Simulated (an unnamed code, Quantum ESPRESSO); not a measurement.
**CdS (Hawleyite): what goes wrong in a phonon run**

Aim: a sound run on CdS (Hawleyite), then inputs with one fault each.

Program: Quantum ESPRESSO 7.5. Level of theory: DFT LDA, scalar-relativistic, plane waves, GBRV ultrasoft pseudopotentials. Results are calculated unless marked as measured.

### Step 1. Set-up

Symmetry: F-43m, No. 216, cubic system. Conventional cell: a = 5.762 Å, b = 5.762 Å, c = 5.762 Å, α = 90.00°, β = 90.00°, γ = 90.00°. Cd has 4 S at 2.50 Å nearest. Nearest to S lie 4 Cd at 2.50 Å. Farther neighbours and most contacts between anions are not listed.

As a file:

```
Cd S
1.0
    -2.88099    0.00000    2.88099
     0.00000    2.88099    2.88099
    -2.88099    2.88099    0.00000
Cd S
1 1
Direct
  0.00000 0.00000 0.00000
  0.25000 0.25000 0.25000
```

### Step 2. Self-consistent run for the response

The response is built on this ground state, so it is converged far tighter than an energy would need. With a gap, occupations are fixed, which also allows the response to an electric field.

Input file scf.in:

```
&control
   calculation = 'scf'
   prefix = 'x'
   outdir = './tmp'
   pseudo_dir = './pseudo'
   tprnfor = .true.
   tstress = .true.
/
&system
   ibrav = 2
   celldm(1) = 10.88856423
   nat = 2
   ntyp = 2
   ecutwfc = 40.0
   ecutrho = 240.0
   occupations = 'fixed'
   nbnd = 11
/
&electrons
   conv_thr = 1.0d-12
   mixing_beta = 0.7
   electron_maxstep = 100
/
ATOMIC_SPECIES
 Cd    112.4140  Cd.upf
 S      32.0600  S.upf
ATOMIC_POSITIONS crystal
 Cd     0.000000000   0.000000000   0.000000000
 S      0.250000000   0.250000000   0.250000000
K_POINTS automatic
 8 8 8 0 0 0
```

Launch:

```sh
> OMP_NUM_THREADS=1 mpirun -n 4 pw.x -nk 4 -in scf.in > scf.out
```

The log of the run:

```text
[banners, grids, parts of the stress and lines that vanish by symmetry left out]
Program PWSCF v.7.5
     bravais-lattice index     =            2
     lattice parameter (alat)  =      10.8886  a.u.
[...]
kinetic-energy cutoff     =      40.0000  Ry
     charge density cutoff     =     240.0000  Ry
     scf convergence threshold =      1.0E-12
[...]
Exchange-correlation=  SLA  PZ   NOGX NOGC
                           (   1   1   0   0   0   0   0)
[...]
24 Sym. Ops. (no inversion) found
[...]
number of k points=    29
[...]
c_bands:  1 eigenvalues not converged
[...]
End of self-consistent calculation
[...]
highest occupied, lowest unoccupied level (ev):     5.8365    6.7419
!    total energy              =    -138.69767418 Ry
[...]
convergence has been achieved in  13 iterations
[...]
atom    1 type  1   force =     0.00000000    0.00000000    0.00000000
     atom    2 type  2   force =     0.00000000    0.00000000    0.00000000
     Total force =     0.000000     Total SCF correction =     0.000000
[...]
total   stress  (Ry/bohr**3)                   (kbar)     P=       -0.21
[...]
XML data file, charge density, pseudopotentials, collected wavefunctions

   JOB DONE.
```

Wall time 6 s (4 MPI ranks of Intel Xeon 6975P-C (Granite Rapids), shared host).

Read from the output:

```
volume per atom   : 23.91 Å³
pressure          : -0.021 GPa
gap on the k-mesh : 0.9054 eV
```

The cell stands at -0.021 GPa, close enough for phonons.

### Step 3. Linear response on the mesh

Linear response treats each wavevector in the unit cell, with no supercell; the 4×4×4 mesh fixes the range of the force constants to be had.

Input file ph.in:

```
phonons
&inputph
   prefix = 'x'
   outdir = './tmp'
   fildyn = 'x.dyn'
   tr2_ph = 1.0d-18
   epsil = .true.
   ldisp = .true.
   nq1 = 4
   nq2 = 4
   nq3 = 4
/
```

Launch:

```sh
> OMP_NUM_THREADS=1 mpirun -n 4 ph.x -nk 4 -in ph.in > ph.out
```

The log of the run:

```text
[banners, grids, parts of the stress and lines that vanish by symmetry left out]
[banner, memory and clock lines left out]
Program PHONON v.7.5

[...]
Exchange-correlation= PZ
                           (   1   1   0   0   0   0   0)
[...]
(   8 q-points):
[...]
kinetic-energy cut-off    =      40.0000  Ry
     charge density cut-off    =     240.0000  Ry
     convergence threshold     =      1.0E-18
[...]
Exchange-correlation= PZ
                           (   1   1   0   0   0   0   0)
[...]
q = (   0.0000000   0.0000000   0.0000000 )
     25 Sym.Ops. (with q -> -q+G )
     G cutoff =  720.7634  (  20179 G-vectors)     FFT grid: ( 40, 40, 40)
     G cutoff =  480.5089  (  11017 G-vectors)  smooth grid: ( 32, 32, 32)
     number of k points=    29
[...]
Mode symmetry, T_d (-43m)  point group:
[...]
Dielectric constant
[...]
End of electric fields calculation
          Dielectric constant in cartesian axis
          (       7.676875910      -0.000000000       0.000000000 )
          (      -0.000000000       7.676875910       0.000000000 )
          (       0.000000000       0.000000000       7.676875910 )
          Effective charges (d Force / dE) in cartesian axis without acoustic sum rule applied (asr)
           atom    1  Cd    Mean Z*:        2.18226
      Ex  (        2.18226       -0.00000        0.00000 )
      Ey  (       -0.00000        2.18226        0.00000 )
      Ez  (        0.00000        0.00000        2.18226 )
           atom    2  S     Mean Z*:       -2.20129
      Ex  (       -2.20129       -0.00000        0.00000 )
      Ey  (       -0.00000       -2.20129        0.00000 )
      Ez  (        0.00000        0.00000       -2.20129 )
          Effective charges Sum: Mean:       -0.01903
[...]
Effective charges (d Force / dE) in cartesian axis with asr applied:
           atom    1  Cd    Mean Z*:        2.19178
[...]
atom    2  S     Mean Z*:       -2.19178
[...]
Representation #   1 modes #   1   2   3
[...]
End of self-consistent calculation
     Convergence has been achieved
     Representation #   2 modes #   4   5   6
[...]
End of self-consistent calculation
     Convergence has been achieved
[...]
Dielectric constant in cartesian axis
          (       7.676875910      -0.000000000       0.000000000 )
          (      -0.000000000       7.676875910       0.000000000 )
          (       0.000000000       0.000000000       7.676875910 )
          Effective charges (d Force / dE) in cartesian axis without acoustic sum rule applied (asr)
           atom    1  Cd    Mean Z*:        2.18226
      Ex  (        2.18226       -0.00000        0.00000 )
      Ey  (       -0.00000        2.18226        0.00000 )
      Ez  (        0.00000        0.00000        2.18226 )
           atom    2  S     Mean Z*:       -2.20129
      Ex  (       -2.20129       -0.00000        0.00000 )
      Ey  (       -0.00000       -2.20129        0.00000 )
      Ez  (        0.00000        0.00000       -2.20129 )
          Effective charges Sum: Mean:       -0.01903
[...]
Effective charges (d Force / dE) in cartesian axis with asr applied:
           atom    1  Cd    Mean Z*:        2.19178
[...]
atom    2  S     Mean Z*:       -2.19178
[...]
Effective charges (d P / du) in cartesian axis
[...]
q = (    0.000000000   0.000000000   0.000000000 )
[...]
freq (    1) =      -0.241884 [THz] =      -8.068388 [cm-1]
     freq (    2) =      -0.241884 [THz] =      -8.068388 [cm-1]
     freq (    3) =      -0.241884 [THz] =      -8.068388 [cm-1]
     freq (    4) =       7.349615 [THz] =     245.156764 [cm-1]
     freq (    5) =       7.349615 [THz] =     245.156764 [cm-1]
     freq (    6) =       7.349615 [THz] =     245.156764 [cm-1]
[...]
Mode symmetry, T_d (-43m)  point group:
     freq (   1-   3) =         -8.1  [cm-1]   --> T_2  G_15 P_4   I+R
     freq (   4-   6) =        245.2  [cm-1]   --> T_2  G_15 P_4   I+R
[...]
Mode symmetry, C_3v (3m)   point group:
[...]
Representation #   1 mode #   1
[...]
End of self-consistent calculation
     Convergence has been achieved
     Representation #   2 mode #   2
[...]
End of self-consistent calculation
     Convergence has been achieved
     Representation #   3 modes #   3   4
[...]
Convergence has been achieved
     Representation #   4 modes #   5   6
[...]
Convergence has been achieved
[...]
q = (   -0.250000000   0.250000000  -0.250000000 )
[...]
freq (    1) =       0.974742 [THz] =      32.513899 [cm-1]
     freq (    2) =       0.974742 [THz] =      32.513899 [cm-1]
     freq (    3) =       3.033698 [THz] =     101.193269 [cm-1]
     freq (    4) =       7.683102 [THz] =     256.280684 [cm-1]
     freq (    5) =       7.683102 [THz] =     256.280684 [cm-1]
     freq (    6) =       9.072553 [THz] =     302.627789 [cm-1]
[...]
Mode symmetry, C_3v (3m)   point group:
     freq (   1-   2) =         32.5  [cm-1]   --> E    L_3
     freq (   3-   3) =        101.2  [cm-1]   --> A_1  L_1
     freq (   4-   5) =        256.3  [cm-1]   --> E    L_3
     freq (   6-   6) =        302.6  [cm-1]   --> A_1  L_1
[...]
Mode symmetry, C_3v (3m)   point group:
[...]
Representation #   1 mode #   1
[...]
Convergence has been achieved
     Representation #   2 mode #   2
[...]
Convergence has been achieved
     Representation #   3 modes #   3   4
[...]
Convergence has been achieved
     Representation #   4 modes #   5   6
[...]
Convergence has been achieved
[...]
q = (    0.500000000  -0.500000000   0.500000000 )
[...]
freq (    1) =       1.194517 [THz] =      39.844796 [cm-1]
     freq (    2) =       1.194517 [THz] =      39.844796 [cm-1]
[...]
Mode symmetry, C_3v (3m)   point group:
     freq (   1-   2) =         39.8  [cm-1]   --> E    L_3
     freq (   3-   3) =        138.2  [cm-1]   --> A_1  L_1
     freq (   4-   5) =        265.2  [cm-1]   --> E    L_3
     freq (   6-   6) =        308.1  [cm-1]   --> A_1  L_1
[...]
Mode symmetry, C_2v (mm2)  point group:
[...]
Convergence has been achieved
[...]
Convergence has been achieved
[...]
Convergence has been achieved
[...]
Convergence has been achieved
[...]
q = (    0.000000000   0.500000000   0.000000000 )
[...]
Mode symmetry, C_2v (mm2)  point group:
     freq (   1-   1) =         46.2  [cm-1]   --> B_1  D_3  S_3
     freq (   2-   2) =         46.2  [cm-1]   --> B_2  D_4  S_4
     freq (   3-   3) =        105.7  [cm-1]   --> A_1  D_1  S_1
     freq (   4-   4) =        269.0  [cm-1]   --> B_1  D_3  S_3
     freq (   5-   5) =        269.0  [cm-1]   --> B_2  D_4  S_4
     freq (   6-   6) =        298.8  [cm-1]   --> A_1  D_1  S_1
[...]
Mode symmetry, C_s (m)     point group:
[...]
q = (    0.750000000  -0.250000000   0.750000000 )
[...]
Mode symmetry, C_s (m)     point group:
     freq (   1-   1) =         49.6  [cm-1]   --> A''
     freq (   2-   2) =         67.2  [cm-1]   --> A'
     freq (   3-   3) =        135.5  [cm-1]   --> A'
     freq (   4-   4) =        277.3  [cm-1]   --> A''
     freq (   5-   5) =        283.1  [cm-1]   --> A'
     freq (   6-   6) =        304.1  [cm-1]   --> A'
[...]
Mode symmetry, C_s (m)     point group:
[...]
q = (    0.500000000   0.000000000   0.500000000 )
[...]
Mode symmetry, C_s (m)     point group:
     freq (   1-   1) =         44.8  [cm-1]   --> A''
     freq (   2-   2) =         68.6  [cm-1]   --> A'
     freq (   3-   3) =        125.0  [cm-1]   --> A'
     freq (   4-   4) =        266.6  [cm-1]   --> A''
     freq (   5-   5) =        282.8  [cm-1]   --> A'
     freq (   6-   6) =        304.4  [cm-1]   --> A'
[...]
Mode symmetry, D_2d (-42m) point group:
[...]
Representation #   3 modes #   3   4
[...]
Convergence has been achieved
     Representation #   4 modes #   5   6
[...]
Convergence has been achieved
[...]
q = (    0.000000000  -1.000000000   0.000000000 )
[...]
freq (    5) =       8.618366 [THz] =     287.477734 [cm-1]
     freq (    6) =       8.897047 [THz] =     296.773529 [cm-1]
[...]
Mode symmetry, D_2d (-42m) point group:
     freq (   1-   2) =         51.7  [cm-1]   --> E    X_5  W_3
     freq (   3-   3) =        151.4  [cm-1]   --> B_2  X_3  W_2
     freq (   4-   5) =        287.5  [cm-1]   --> E    X_5  W_3
     freq (   6-   6) =        296.8  [cm-1]   --> A_1  X_1  W_1
[...]
Mode symmetry, S_4 (-4)    point group:
[...]
Convergence has been achieved
[...]
Convergence has been achieved
[...]
Convergence has been achieved
[...]
Convergence has been achieved
     Representation #   5 mode #   5
[...]
End of self-consistent calculation
     Convergence has been achieved
     Representation #   6 mode #   6
[...]
End of self-consistent calculation
     Convergence has been achieved
[...]
q = (   -0.500000000  -1.000000000   0.000000000 )
[...]
freq (    1) =       1.852233 [THz] =      61.783848 [cm-1]
     freq (    2) =       2.188332 [THz] =      72.994910 [cm-1]
     freq (    3) =       4.193655 [THz] =     139.885263 [cm-1]
     freq (    4) =       8.516731 [THz] =     284.087572 [cm-1]
     freq (    5) =       8.717177 [THz] =     290.773741 [cm-1]
     freq (    6) =       9.104521 [THz] =     303.694116 [cm-1]
[...]
Mode symmetry, S_4 (-4)    point group:
     freq (   1-   1) =         61.8  [cm-1]   --> B    W_3
     freq (   2-   2) =         73.0  [cm-1]   --> E*   W_2
     freq (   3-   3) =        139.9  [cm-1]   --> E    W_4
     freq (   4-   4) =        284.1  [cm-1]   --> A    W_1
     freq (   5-   5) =        290.8  [cm-1]   --> E*   W_2
     freq (   6-   6) =        303.7  [cm-1]   --> B    W_3
```

Run time: 28 min. Hardware: 4 MPI ranks.

Read from the output:

* miss of the charge sum rule: 0.01903 e
* largest acoustic frequency at the zone centre before the sum rule: -8.07 cm⁻¹
* highest optical zone-centre mode (no LO-TO term): 245.2 cm⁻¹
* lowest optical zone-centre mode: 245.2 cm⁻¹
* mean high-frequency dielectric constant: 7.677
* largest Born charge in size (third of the trace): 2.201 e
* lowest mode on the q mesh (acoustic ones at the zone centre apart): 32.51 cm⁻¹

Frequencies (cm⁻¹) at each irreducible wavevector; negative means imaginary. Frequencies by wavevector:

```tsv
q (fractions)	star	mode 1	mode 2	mode 3	mode 4	mode 5	mode 6
0 0 0	1	-8.07	-8.07	-8.07	245.2	245.2	245.2
0 0 0.25	8	32.51	32.51	101.2	256.3	256.3	302.6
0 0 -0.5	4	39.84	39.84	138.2	265.1	265.1	308.1
0 0.25 0.25	6	46.22	46.22	105.7	269	269	298.8
0 0.25 -0.5	24	49.62	67.17	135.5	277.3	283.1	304.1
0 0.25 -0.25	12	44.76	68.59	125	266.6	282.8	304.4
0 -0.5 -0.5	3	51.73	51.73	151.4	287.5	287.5	296.8
0.25 -0.5 -0.25	6	61.78	72.99	139.9	284.1	290.8	303.7
```

Born charge (rows field, columns displacement), before the sum rule (e), principal values of the symmetric part by kind of site:

```tsv
atom	atoms with these values	low	middle	high	mean
Cd1	1	2.18	2.18	2.18	2.18
S2	1	-2.20	-2.20	-2.20	-2.20
```

In full for S2:

```
-2.20  0.00  0.00
 0.00 -2.20  0.00
 0.00  0.00 -2.20
```

High-frequency dielectric tensor:

```
7.68 0.00 0.00
0.00 7.68 0.00
0.00 0.00 7.68
```

The acoustic modes at Γ come out as far as 8.1 cm⁻¹ from zero, where they should vanish, a small numerical error; the Born charges miss their sum rule by 0.019 e, which is good.

### Step 4. Response at one wavevector: a field response off the zone centre

A fault is put into the input on purpose.

It starts from a fresh copy of the ground state of step 2.

Input file ph.in:

```
phonons
&inputph
   prefix = 'x'
   outdir = './tmp'
   fildyn = 'b.dyn'
   tr2_ph = 1.0d-18
   epsil = .true.
/
0.300000000000 0.000000000000 0.000000000000
```

The log of the run:

```text
[banner, memory and clock lines left out]
Program PHONON v.7.5

 %%%%%%%%%%%%%%%%%%%%%%%%%%%%%%%%%%%%%%%%%%%%%%%%%%%%%%%%%%%%%%%%%%%%%%%%%%%%%%
     Error in routine phq_readin (1):
     gamma is needed for elec.field
 %%%%%%%%%%%%%%%%%%%%%%%%%%%%%%%%%%%%%%%%%%%%%%%%%%%%%%%%%%%%%%%%%%%%%%%%%%%%%%

     stopping ...
```

It took 0.61 s on 4 MPI ranks.

The program refused the input: “Error in routine phq_readin (1): gamma is needed for elec.field”.

The fault: a field response off the zone centre.

A homogeneous field has q = 0; epsil belongs to the run at Γ.

### Step 5. Response at one wavevector: no slash after the namelist

It starts from a fresh copy of the ground state of step 2.

Input file ph.in:

```
phonons
&inputph
   prefix = 'x'
   outdir = './tmp'
   fildyn = 'b.dyn'
   tr2_ph = 1.0d-18

-0.499999999972 -0.499999999972 0.499999999972
```

The log of the run:

```text
[banner, memory and clock lines left out]
Program PHONON v.7.5

 %%%%%%%%%%%%%%%%%%%%%%%%%%%%%%%%%%%%%%%%%%%%%%%%%%%%%%%%%%%%%%%%%%%%%%%%%%%%%%
     Error in routine  read_namelists (1):
      bad line in namelist &inputph: "-0.499999999972 -0.499999999972 0.499999999972" (error could be in the previous line)
 %%%%%%%%%%%%%%%%%%%%%%%%%%%%%%%%%%%%%%%%%%%%%%%%%%%%%%%%%%%%%%%%%%%%%%%%%%%%%%

     stopping ...
```

The job ended after 0.62 s (4 MPI ranks).

The program refused the input: “Error in routine read_namelists (1): bad line in namelist &inputph: "-0.499999999972 -0.499999999972 0.499999999972" (error could be in the previous line)”.

The fault: no slash after the namelist.

A Fortran namelist ends with a slash.

### Step 6. Summary of results

- A field response off the zone centre (ph.x): refused: Error in routine phq_readin (1): gamma is needed for elec.field
- No slash after the namelist (ph.x): refused: Error in routine read_namelists (1): bad line in namelist &inputph: "-0.499999999972 -0.499999999972 0.499999999972" (error could be in the previous line)

What this shows: An error message ends the chain for a field response off the zone centre and no slash after the namelist.

[Host names and launcher messages were left out of these logs when they were recorded.]

[Logs are printed without paths, hosts, clocks, repeated set-up lines and the standing remarks that a program may print on its own settings, such as how far it seeks lower states.]

[Hosts, paths, dates, database ids (printed as entryN), source tags and the programs' standing remarks are cut or masked in the printed files.]
